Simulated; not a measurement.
# The interstitial F_i (void) in GaN (F-43m) at charge −1, part 2 of 2

Aim: the structure, spin and electronic states of F_i (void) in GaN (F-43m) with charge −1. The model is a cell of 54 host atoms with 1 F put in.

Plane-wave PAW DFT, r2SCAN; relaxation and single points of a defect supercell at fixed charge in a uniform background.

So far: The starting structure; Geometry, r2SCAN.

### Step 3. Levels and charges at this geometry

Level of this step: plane-wave PAW DFT, r2SCAN; single point of a charged defect supercell on the structure relaxed with r2SCAN; PAW set soft_1.

This run also reports how far each state near the gap is spread.

The input, qm1.point/input.yaml:

```yaml
crystal:
  checkpoint: "../qm1.relax.run"
  host: checkpoint
total_charge: -1
basis:
  ecutwfc: 500
  xc_grid: 2
hamiltonian:
  xc: r2scan
  pseudopotentials: { kind: paw, paw: { folder: soft_1 } }
kpoints:
  mp_grid: { grid: [2, 2, 2], shift: [0.5, 0.5, 0.5] }
scf:
  occupations: { method: fixed }
  max_iter: 80
output:
  forces: true
  eigenvalues: true
  charged_corrections:
    epsilon: 6.0
    static_epsilon: 10.56
    defect_position: [0.25, 0.25, 0.916667]
  eigenstates: { localisation: true }
  populations: true
  band_densities: [{ bands: [v1, v1] }, { bands: [c1, c1] }]
  write_density: true
  write_potential: true
  volumetric_format: npy
  elf: true
checkpoint:
  read: "../qm1.relax.run"
  write: "../qm1.point.run"
  compress: false
  write_wavefunctions: false
  write_every: 100000
```

Run with:

```console
dft run input.yaml --threads 4 --pin off --max-ram 7536MiB --backend cpu --events-out ev --progress --plain --runs-dir out
```

Numbers of over 12 decimals in the logs are rounded to 6 here.

The program printed:

```text
[...]
Warning: the atoms were moved onto the symmetric positions of the space group found under crystal.symmetry.tolerance 1.0e-5 (fractional; [...]
Warning: at least one further symmetry operation maps every atom of the structure, as the run holds it, onto an atom to within 2.31e-5 (fractional), and is not used: no operation is sought that the atoms, as the run holds them, miss by more than 2.00e-5, [...]
Warning: crystal.symmetry: narrowed to the stabiliser of the k-point mesh — unitary ops 2 → 1; [...]
Warning: checkpoint.read: the run can stay near the saved state's solution: 51 site(s) moved relative to the saved geometry (max |Δs| = 9.981e-6 fractional); [...]
crystal.checkpoint: the structure is that of <dir>, a `relax` run, at its step 5: its result, under r2scan at a charge of -1 e; 55 atoms read, 0 with a starting moment; crystal.structure_sha256 for this input is
[...]
Crystal: 55 atoms, lattice volume = 614.353 Å³
Basis set: ecut = 500 eV, 15593 PW (Γ), exchange–correlation on 144×144×144 points (8 copies of the dense FFT grid, shifted against one another)
Bands: 302, of which v1, the nominal top of the filled ones, is band 247 counted from 1 (246 counted from 0)
Symmetry: 1 space group operations
k-points: 4 of 8 (time reversal used)
[...]
SCF iter   3: F=-113558.030899 eV  HF=-113558.030899 eV  |F-HF|=7.28e-10  |Δ(HF+E_count)|=   1.32e-9  Δρ=8.84e-7  dr2=4.31e-9  dr2_τ=4.59e-10  ethr=2.02e-11  ⟨swp⟩=15.2  Hψ=8602  notcnv=0
SCF 1 converged in 3 iterations: F = -113558.030899 eV  dr2 = 4.31e-9
[...]
SCF converged after 3 iterations
Free energy (F): -113558.030899 eV
[...]
Internal energy: -113558.030899 eV  (E = F + TS)
E sigma→0 (E₀):  -113558.030899 eV
Fermi energy:    9.569846 eV
[...]
--- Forces (eV/Å), atoms counted from 1 ---
  atom   1  Ga    -0.00068195    -0.00089773    -0.00095188
  atom   2  N      0.00086900     0.00057791     0.00717026
  [... 4 atoms left out ...]
  atom   7  Ga     0.00872443    -0.00868771    -0.00909036
  atom   8  N     -0.00564520     0.00007399     0.00065739
  [... 3 atoms left out ...]
  atom  12  N      0.00038812     0.00650627     0.00063038
  [... 6 atoms left out ...]
  atom  19  Ga    -0.00816058     0.00844375    -0.00850808
  atom  20  N      0.00038163    -0.00564667     0.00065084
  [... 4 atoms left out ...]
  atom  25  Ga     0.00703013     0.00732543     0.00691720
  [... 3 atoms left out ...]
  atom  29  Ga    -0.00753840    -0.00756341     0.00753896
  atom  30  N     -0.00010381     0.00058974    -0.00500680
  [... 24 atoms left out ...]
  atom  55  F      0.00060160    -0.00081876     0.00249291
  max |Σ_I F_I| component: 4.49e-3 eV/Å
--- Charged-cell corrections in eV (Makov–Payne, q = -1.000 e, ε = 6.000 of the electrons, 10.560 with the ions) ---
[...]
E_corr1          = +0.407697  (monopole, q²α_M/2εL)
  F Makov-Payne    = n/a  (the rows are of the electrons' constant alone; dft place-levels tells what screens the charge)
[...]
--- Band table (eV) ---
[...]
[... further k-points left out ...]
--- Löwdin populations: 55 sites ---
  site symbol       q [e]
     0     Ga     12.1814
     1      N      5.8273
  [... 4 atoms left out ...]
     6     Ga     12.1247
     7      N      5.8273
  [... 3 atoms left out ...]
    11      N      5.8273
  [... 6 atoms left out ...]
    18     Ga     12.1247
    19      N      5.8273
  [... 4 atoms left out ...]
    24     Ga     12.1249
  [... 3 atoms left out ...]
    28     Ga     12.1248
    29      N      5.8272
  [... 24 atoms left out ...]
    54      F      7.4224
  spilling = 0.001731 (of n_electrons = 494.000000)
--- Band densities, each state counted as filled ---
  window                                       electrons  max residual (eV)  cut levels
  bands: [v1, v1]                               2.000000             1.5e-9           1
  bands: [c1, c1]                               2.000000             1.0e-4           0
```

It took 75 s on 4 threads of Arm Neoverse V2, shared host; peak memory 4.3 GiB; 4.9 min of CPU time.

In the SCF lines HF is the Harris–Foulkes energy and dr2 the Hartree energy of the density residual, in eV; the loop may stop once dr2 is under the threshold and the program's other checks hold. Hψ counts applications of the Hamiltonian.

From eigenstates.tsv, first k-point; energies on the run's zero. The participation number counts the atoms that a state is spread over, of 55; bands count from 0.

```
spin  band  energy (eV)  occupation  participation  largest share on  share
both   241        8.978        2.00           26.4               N28   0.08
both   242        8.979        2.00           26.4               N44   0.09
both   243        9.135        2.00           30.7               N30   0.07
both   244        9.135        2.00           30.7               N20   0.07
both   245        9.570        2.00           31.8               N30   0.06
both   246        9.570        2.00           31.8                N8   0.06
both   247       12.450        0.00           53.1               N26   0.02
both   248       14.189        0.00           52.8               Ga5   0.03
both   249       14.219        0.00           51.0               Ga5   0.03
both   250       14.219        0.00           51.0               Ga5   0.03
both   251       14.335        0.00           45.5              Ga51   0.04
```

Under r2SCAN at the first k-point of a 2×2×2 shifted mesh, the highest filled state is spread over 32 of 55 atoms, and the lowest empty one, 2.88 eV above it, is spread over 53 of 55 atoms.

Valence electrons by atom (Löwdin), nearest atoms first, with the excess over far atoms of the same element, which can also hold differences between inequivalent host sites (the log counts sites from 0):

| atom | distance from the centre (Å) | electrons | excess |
| --- | --- | --- | --- |
| F55 | 0.01 | 7.422 | - |
| Ga7 | 1.95 | 12.125 | -0.049 |
| Ga25 | 1.95 | 12.125 | -0.049 |
| Ga29 | 1.95 | 12.125 | -0.049 |
| Ga19 | 1.96 | 12.125 | -0.049 |
| N8 | 2.35 | 5.827 | 0.009 |
| N12 | 2.35 | 5.827 | 0.009 |
| N2 | 2.35 | 5.827 | 0.009 |

Smooth density of the highest filled band in the ac plane at fractional y = 0.250, through the centre, with atoms of F within 0.45 Å of it.

Values in units of 1e-2 Å⁻³, 13 rows by 16 columns, each cell a mean:
```
0.1 0.1 0.2 1.9 0.9 0.1 0.1 0.1 0.0 0.0 0.0 0.0 0.0 0.0 0.0 0.0
0.0 0.1 0.1 0.2 2.1 0.4 0.0 0.1 0.0 0.0 0.0 0.0 0.0 0.0 0.0 0.0
0.0 0.1 0.1 0.1 0.1 0.1 0.0 0.1 0.1 0.0 0.0 0.0 0.0 0.1 0.0 0.0
0.1 0.1 0.0 0.0 0.0 0.1 0.1 0.0 0.0 0.0 0.1 0.1 0.0 0.0 0.0 0.1
0.1 0.1 0.0 0.0 0.0 0.1 0.1 0.1 0.0 0.0 0.0 0.1 0.1 0.0 0.0 0.0
0.0 0.0 0.0 0.0 0.0 0.0 0.0 0.0 0.0 0.0 0.0 0.0 0.0 0.0 0.0 0.0
0.0 0.0 0.1 0.0 0.0 0.0 0.0 0.1 0.0 0.0 0.0 0.0 0.0 0.0 0.0 0.0
0.1 0.0 0.0 0.0 0.0 0.0 0.0 0.0 0.0 0.0 0.0 0.0 0.0 0.0 0.0 0.1
0.1 0.1 0.0 0.0 0.0 0.0 0.0 0.0 0.0 0.0 0.0 0.1 0.0 0.0 0.0 0.0
0.0 0.0 0.0 0.0 0.0 0.0 0.0 0.0 0.0 0.0 0.0 0.0 0.0 0.0 0.0 0.0
0.0 0.1 0.1 0.0 0.0 0.0 0.0 0.1 0.0 0.0 0.0 0.0 0.0 0.0 0.0 0.0
0.1 0.0 0.1 0.1 0.1 0.1 0.0 0.0 0.0 0.0 0.0 0.0 0.0 0.0 0.0 0.1
0.2 0.1 0.1 0.1 0.0 0.1 0.1 0.0 0.0 0.0 0.0 0.1 0.0 0.0 0.0 0.1
```
Columns run along a (9.5 Å), rows up along c (9.5 Å). Atoms in or near the plane, at fractional coordinates: F at (0.25, 0.92).

Smooth density of the lowest empty band in the ac plane at fractional y = 0.250, through the centre, with atoms of F within 0.45 Å of it.

Values in units of 1e-3 Å⁻³, 13 rows by 16 columns, each cell a mean:
```
2.8 1.2 0.2 1.7 1.5 0.5 1.5 3.4 4.6 4.6 3.8 2.5 2.8 4.1 4.6 4.5
2.9 1.0 0.2 0.5 2.0 0.3 0.3 1.1 2.8 4.4 4.0 2.0 1.1 2.0 3.9 4.6
3.3 1.4 0.5 0.4 0.4 0.5 0.5 0.5 1.1 2.8 4.0 2.8 1.2 1.0 2.2 3.9
2.9 2.8 2.1 1.7 1.9 1.8 2.0 2.2 2.0 2.4 2.9 3.3 3.7 3.0 3.0 3.4
3.7 3.3 4.1 4.2 4.1 3.5 3.0 4.3 4.6 4.3 3.8 3.2 4.8 6.5 6.6 5.8
4.5 2.3 2.6 4.0 4.8 3.7 2.3 2.5 4.0 5.1 4.3 2.6 2.6 4.8 7.4 7.3
4.9 1.8 0.9 1.7 3.7 3.8 1.8 0.8 1.5 3.6 4.4 2.5 1.0 1.5 4.1 6.6
4.0 3.0 1.4 1.3 2.3 3.1 3.1 2.0 1.5 2.6 3.5 3.2 2.1 1.4 2.2 3.8
2.9 3.4 3.7 3.2 3.3 2.9 3.3 5.0 4.9 4.9 4.3 3.1 3.8 3.7 3.6 3.7
3.2 2.4 3.3 4.5 4.7 3.6 2.6 3.8 6.1 7.2 5.9 3.4 2.9 4.1 5.1 4.7
3.2 1.2 1.1 2.6 4.5 3.8 1.7 1.0 2.5 5.6 6.1 3.0 1.1 1.6 3.7 5.0
3.3 1.3 0.4 0.7 2.4 3.7 2.7 1.1 1.1 2.9 4.7 3.7 1.6 0.9 2.1 3.9
2.3 1.4 0.3 0.1 0.6 1.7 2.8 3.5 2.7 2.9 3.0 2.9 3.3 2.7 2.9 3.4
```
Columns run along a (9.5 Å), rows up along c (9.5 Å). Atoms in or near the plane, at fractional coordinates: F at (0.25, 0.92).

Electrostatic potential energy in the ac plane at fractional y = 0.250, through the centre, with atoms of F within 0.45 Å of it. With pseudopotentials it is smooth inside the atoms' cores, unlike the true potential.

Ten even steps from '_' (-1 eV) to '@' (14 eV), each cell a mean:
```
....__::--______--..____::**%%%%%%++....__::**%%%%%%++
**==--++++________**==--++##%%%%%%%%**==--++##%%%%%%%%
%%%%%%%%%%--______==%%%%%%%%@@%%%%%%%%%%%%%%%%%%%%%%%%
%%@@@@@@@@@@++____**@@@@@@@@@@%%%%%%%%@@@@@@@@@@%%%%%%
++##@@@@@@@@##**==++##@@@@@@@@%%**==++##@@@@@@@@%%**==
__::**@@@@@@##--____::**%%@@@@##--____::**%%@@@@##--__
++--..**@@@@##--..++--..**@@@@%%--__++--..**%%@@##--..
==**..--##@@%%++..==**..::##@@%%**..==**..::##%%%%++..
....__::**%%%%%%++....__::**%%%%%%++....__::**%%%%##++
**==--++##%%%%%%%%**==--++##%%%%%%%%**==--++##%%%%%%%%
%%%%%%%%%%%%%%%%%%%%%%%%%%%%%%%%%%%%%%%%%%%%%%%%%%%%%%
%%@@@@@@@@@@%%%%##%%@@@@@@@@@@%%%%##%%@@@@@@@@@@%%####
++##@@@@@@@@%%**==++##@@@@@@@@%%**==++##@@@@@@@@%%++==
__::**%%@@@@##--____::**%%@@@@##--____::**%%@@@@##--__
++--..**%%@@##--..++--..**%%@@##--..++--..**%%@@##--..
==++..--##%%%%++..==**..::##%%%%++..==**..::##%%%%**..
..____::**%%%%%%++....__::**%%%%##++....__::**%%%%%%++
**====++##%%%%%%%%**==--++##%%%%%%%%**==--++##%%%%%%%%
%%%%%%%%%%@@%%%%%%%%%%%%%%%%%%%%%%%%%%%%%%%%%%%%%%%%%%
%%@@@@@@@@@@%%%%%%%%@@@@@@@@@@%%%%##%%@@@@@@@@@@%%%%%%
++##@@@@@@@@%%**==++##@@@@@@@@%%**==++##@@@@@@@@%%**==
__::**%%@@@@##--____::**@@@@@@##--____::**%%@@@@##--__
++--..**%%@@##--..++--..**@@@@##--..++--..**@@@@##--..
==**..::##++++++..==**..::##%%%%++..==**..::##%%%%++..
```
Columns run along a (9.5 Å; values clipped at the 3rd and 97th percentile), rows up along c (9.5 Å). Atoms in or near the plane, at fractional coordinates: F at (0.25, 0.92).

From the caveats of place-levels on the r2SCAN run of this state at a 2×2×2 shifted mesh, each cut to its opening words:

- charge −1: it parts from the run at its places by a charge that spreads by about 2.7 Å along one vector (1.3 Å or more is wide), by its potential at epsilon 6, taken for [...]

### Step 4. Summary of results

| Quantity | Value |
| --- | --- |
| charge | −1 |
| total moment | none, the run has no spin polarisation |
| energy gained in the first finished relaxation of this state as set up | 2.32 eV, from the start as set up |
| largest displacement from the places given at the start | 0.11 Å |
| neighbours of F55 | Ga 1.95, Ga 1.95, Ga 1.95, Ga 1.95, N 2.36, N 2.36, N 2.36, N 2.36, N 2.36, N 2.36 Å |
| highest filled state at the first k-point | spread over 32 of 55 atoms |
| lowest empty state at the first k-point | 2.88 eV above it, spread over 53 of 55 atoms |

What this shows: At charge −1 the cell relaxes by 2.32 eV from its start (a figure that depends in part on that start) in its first finished relaxation; after the last one (r2SCAN) atoms stand up to 0.11 Å from the places given at the start; at the first k-point the highest filled state is spread over 32 of 55 atoms and the lowest empty one lies 2.88 eV above it. place-levels (r2SCAN) holds charge −1 at 0 μB, and puts (0/−1) at 0.07 eV above the valence top, with a gap of 2.17 eV. The energy fell by 2.322 eV from the randomly displaced start; against the sites as typed, N20 ends farthest off, by 0.11 Å, once the mean shift is taken out. Against a neutral run at the same places, place-levels reads the difference in charge as wide (2.73 Å where it is widest against the cell, wide from 1.35 Å); the carrier so read can be that of either run. Keep in mind: r2SCAN makes the gap too small and tends to spread out bound carriers.

[Logs are printed without paths, hosts, clocks, repeated set-up lines and the standing remarks that a program may print on its own settings, such as how far it seeks lower states.]

[Hosts, paths, dates, database ids (printed as entryN), source tags and the programs' standing remarks are cut or masked in the printed files.]

[A defect's name tells the site on which it was built; relaxed atoms can leave that site.]

[For some hosts the program warned that the k-mesh of the response run may be too coarse for force constants and the static dielectric constant; such warnings are not shown here.]
